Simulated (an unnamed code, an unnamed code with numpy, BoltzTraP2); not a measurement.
# CuRhO2: deformation potentials from strained cells, part 2 of 2

What does a small strain do to the gap and valleys of CuRhO2? The cell was relaxed beforehand at this level; its volume lies 4.6 % under that of the starting entry.

unnamed code; DFT LDA, scalar-relativistic, plane waves, PAW.

So far. Step 5 (Strained cell: uniform, -0.5 %): The pressure is 3.42 GPa.

The database entry behind the starting cell differs from later determinations by our own check (c about 0.4 % long), so it need not match the best structure at ambient conditions.

### Step 9. Strained cell: along z, -0.5 %

The opposite sign, so that central differences cancel the even orders.

Input file input.yaml:

```yaml
crystal:
  lattice:
    - [1.5217873144, 0.8786043156, 5.5450234916]
    - [-1.5217873144, 0.8786043156, 5.5450234916]
    - [0.0, -1.7572086312, 5.5450234917]
  atoms:
    - { symbol: Cu, position: [1.0, 0.0, 0.0] }
    - { symbol: Rh, position: [0.5, 0.5, 0.5] }
    - { symbol: O, position: [0.1075155578, 0.1075155578, 0.1075155578] }
    - { symbol: O, position: [0.8924844422, 0.8924844422, 0.8924844422] }
kpoints:
  mp_grid: { grid: [9, 9, 9] }
hamiltonian:
  xc: lda
scf:
  occupations: { method: gaussian, width: 0.01 }
  n_extra_bands: 7
output:
  forces: true
  stress: true
  eigenvalues: true
  eigenstates:
    kpoints:
      - [-0.093829197, -0.419965114, -0.419965114]
      - [-0.419965114, -0.093829197, -0.419965114]
      - [-0.419965114, -0.419965114, -0.093829197]
      - [0.003567218, -0.360722096, 0.366689975]
      - [0.003567218, 0.366689975, -0.360722096]
      - [-0.360722096, 0.003567218, 0.366689975]
      - [0.366689975, 0.003567218, -0.360722096]
      - [-0.360722096, 0.366689975, 0.003567218]
      - [0.366689975, -0.360722096, 0.003567218]
  write_potential: true
  volumetric_format: npy
relax:
  adjacent_minimum: "off"
  f_tol: 0.002
  max_steps: 30
```

Command:

```
dft run input.yaml --threads 2 --pin off --max-ram 5120MiB --backend cpu --events-out ev --progress --plain --runs-dir out
```

Numbers of over 12 decimals in the logs are rounded to 6 here.

The program printed:

```text
[...]
Crystal: 4 atoms, lattice volume = 44.484 Å³
Basis set: ecut = 420 eV, 841 PW (Γ), FFT grids on a1−a2, a2, −a2+a3
Bands: 31, of which v1, the nominal top of the filled ones, is band 24 counted from 1 (23 counted from 0)
Symmetry: 12 space group operations
[...]
k-points: 85 of 729
[...]
--- Relaxed structure (4 steps of the walk, 4 accepted, 0 SCFs on fresh bases) ---
  F+E_penalty+E_count = -13942.46762192 eV   max|allowed force component| = 9.171e-5 eV/Å
  atoms:
    - { symbol: Cu, position: [1.0, 5.551115123125783e-17, 5.551115123125783e-17] }
    - { symbol: Rh, position: [0.5, 0.5, 0.5] }
    - { symbol: O, position: [0.107655, 0.107655, 0.107655] }
    - { symbol: O, position: [0.892345, 0.892345, 0.892345] }
[key lines of the parts left out:]
SCF converged after 5 iterations
Free energy (F): -13942.467622 eV
Fermi energy:    13.543411 eV
P = ⅓ Tr σ = 1.4177 GPa (14.177 kbar)
```

Wall time 3.9 s (2 threads of AMD EPYC 9R45, shared host); peak memory 0.47 GiB.

From the run's Fermi level; bands 1 to 24 are filled. Levels at the listed points:

```csv
k1,k2,k3,band 22 (eV),band 23 (eV),band 24 (eV),band 25 (eV),band 26 (eV),band 27 (eV)
-0.0938,-0.42,-0.42,-1.331,-1.16,-0.7351,0.3809,2.384,3.695
-0.42,-0.0938,-0.42,-1.331,-1.16,-0.7351,0.3809,2.384,3.695
-0.42,-0.42,-0.0938,-1.331,-1.16,-0.7351,0.3809,2.384,3.695
0.0036,-0.3607,0.3667,-1.7,-0.9428,-0.35,1.669,1.773,3.97
0.0036,0.3667,-0.3607,-1.7,-0.9428,-0.35,1.669,1.773,3.97
-0.3607,0.0036,0.3667,-1.7,-0.9428,-0.35,1.669,1.773,3.97
0.3667,0.0036,-0.3607,-1.7,-0.9428,-0.35,1.669,1.773,3.97
-0.3607,0.3667,0.0036,-1.7,-0.9428,-0.35,1.669,1.773,3.97
0.3667,-0.3607,0.0036,-1.7,-0.9428,-0.35,1.669,1.773,3.97
```

### Step 10. Deformation potentials

Levels of different cells share no zero. Differences between bands need none; single edges are taken against a deep semicore band.

This step: DFT LDA, scalar-relativistic, plane waves, PAW (unnamed code with numpy post-processing).

This step gave:

- modulus for uniform scaling (Voigt): 219.7 GPa
- conduction volume potential: -5.183 eV, from the deepest semicore band
- valence volume potential: -3.39 eV, from the deepest semicore band
- longitudinal constants: 253.2, 253.2, 458.7 GPa, along x, y and z of the run's Cartesian frame, ions relaxed
- effective acoustic potentials: 5.78, 3.66 eV, electrons and holes, as the scattering model takes them: the volume part, with a shear part where a uniaxial potential or b and d were obtained; below cubic symmetry the r.m.s. over the strain directions that were run, each counted once
- bulk modulus: 190 GPa
- volume deformation potential of the gap: -1.792 eV, dE_gap/dlnV
- pressure coefficient of the gap: 7.2 meV/GPa

Central differences at +-0.005; hydro per unit volume strain; mean over a degenerate set; potential at the nuclei: smooth potential under a Gaussian of 0.2 Å, mean over atoms; neither reference gives absolute potentials. Deformation, by row:

```csv
strain,band,point,kx (Å⁻¹),ky (Å⁻¹),kz (Å⁻¹),"dE/d(strain), from the electrostatic potential at the nuclei (eV)",the same from the deepest semicore band (eV),lowest branch less the mean (eV),highest branch less the mean (eV)
hydro,conduction,"(0.09,0.42,0.42)",0.673,0.389,-0.351,-,-5.183,-,-
hydro,valence,"(0,-0.64,-0.37)",-1.312,-0.108,0.379,-,-3.39,-,-
xx,conduction,"(0.09,0.42,0.42)",0.673,0.389,-0.351,-,-5.064,-,-
xx,conduction,"(0.09,0.42,0.42)",0,-0.777,-0.351,-,-2.905,-,-
xx,valence,"(0,-0.64,-0.37)",-1.312,-0.108,0.379,-,-3.262,-,-
xx,valence,"(0,-0.64,-0.37)",-0.75,-1.083,0.379,-,-3.28,-,-
xx,valence,"(0,-0.64,-0.37)",0.563,1.19,0.379,-,-2.349,-,-
zz,conduction,"(0.09,0.42,0.42)",0.673,0.389,-0.351,-,-6.847,-,-
zz,valence,"(0,-0.64,-0.37)",-1.312,-0.108,0.379,-,-4.221,-,-
```

One per cent more volume, by uniform scaling, moves the gap of 0.72 eV by -18 meV.

### Step 11. What came out

| Item | Value |
| --- | --- |
| modulus for uniform scaling (Voigt) | 219.7 GPa |
| conduction volume potential | -5.183 eV, from the deepest semicore band |
| valence volume potential | -3.39 eV, from the deepest semicore band |
| longitudinal constants | 253.2, 253.2, 458.7 GPa, along x, y and z of the run's Cartesian frame, ions relaxed |
| effective acoustic potentials | 5.78, 3.66 eV, electrons and holes, as the scattering model takes them: the volume part, with a shear part where a uniaxial potential or b and d were obtained; below cubic symmetry the r.m.s. over the strain directions that were run, each counted once |
| bulk modulus | 190 GPa |
| volume deformation potential of the gap | -1.792 eV, dE_gap/dlnV |
| pressure coefficient of the gap | 7.2 meV/GPa |

In words: The gap changes by -1.79 eV per unit of uniform volume strain, and by 7 meV per GPa of hydrostatic pressure. Uniform shrinking of the cell opens the gap. Pressure strains the axes unevenly, so the pressure coefficient follows from the strain along each axis and is not the volume potential over the bulk modulus. Differences between bands need no reference. Shifts of a single edge depend on the reference, and the one used here is not absolute. Spin–orbit coupling is left out, which can shift and split bands of the heavier elements. Heavy hole masses rest on level differences of a few meV, which the changing plane-wave count disturbs at this cutoff; they can be off by a quarter. Below cubic symmetry pressure strains the axes unequally, so the pressure coefficient is built from the potentials along the axes and differs from −a/B.

[Launcher and loader lines and one remark on files are left out of these logs.]

[Logs are printed without paths, hosts, clocks, repeated set-up lines and the standing remarks that a program may print on its own settings, such as how far it seeks lower states.]

[Hosts, paths, dates, database ids (printed as entryN), source tags and the programs' standing remarks are cut or masked in the printed files.]
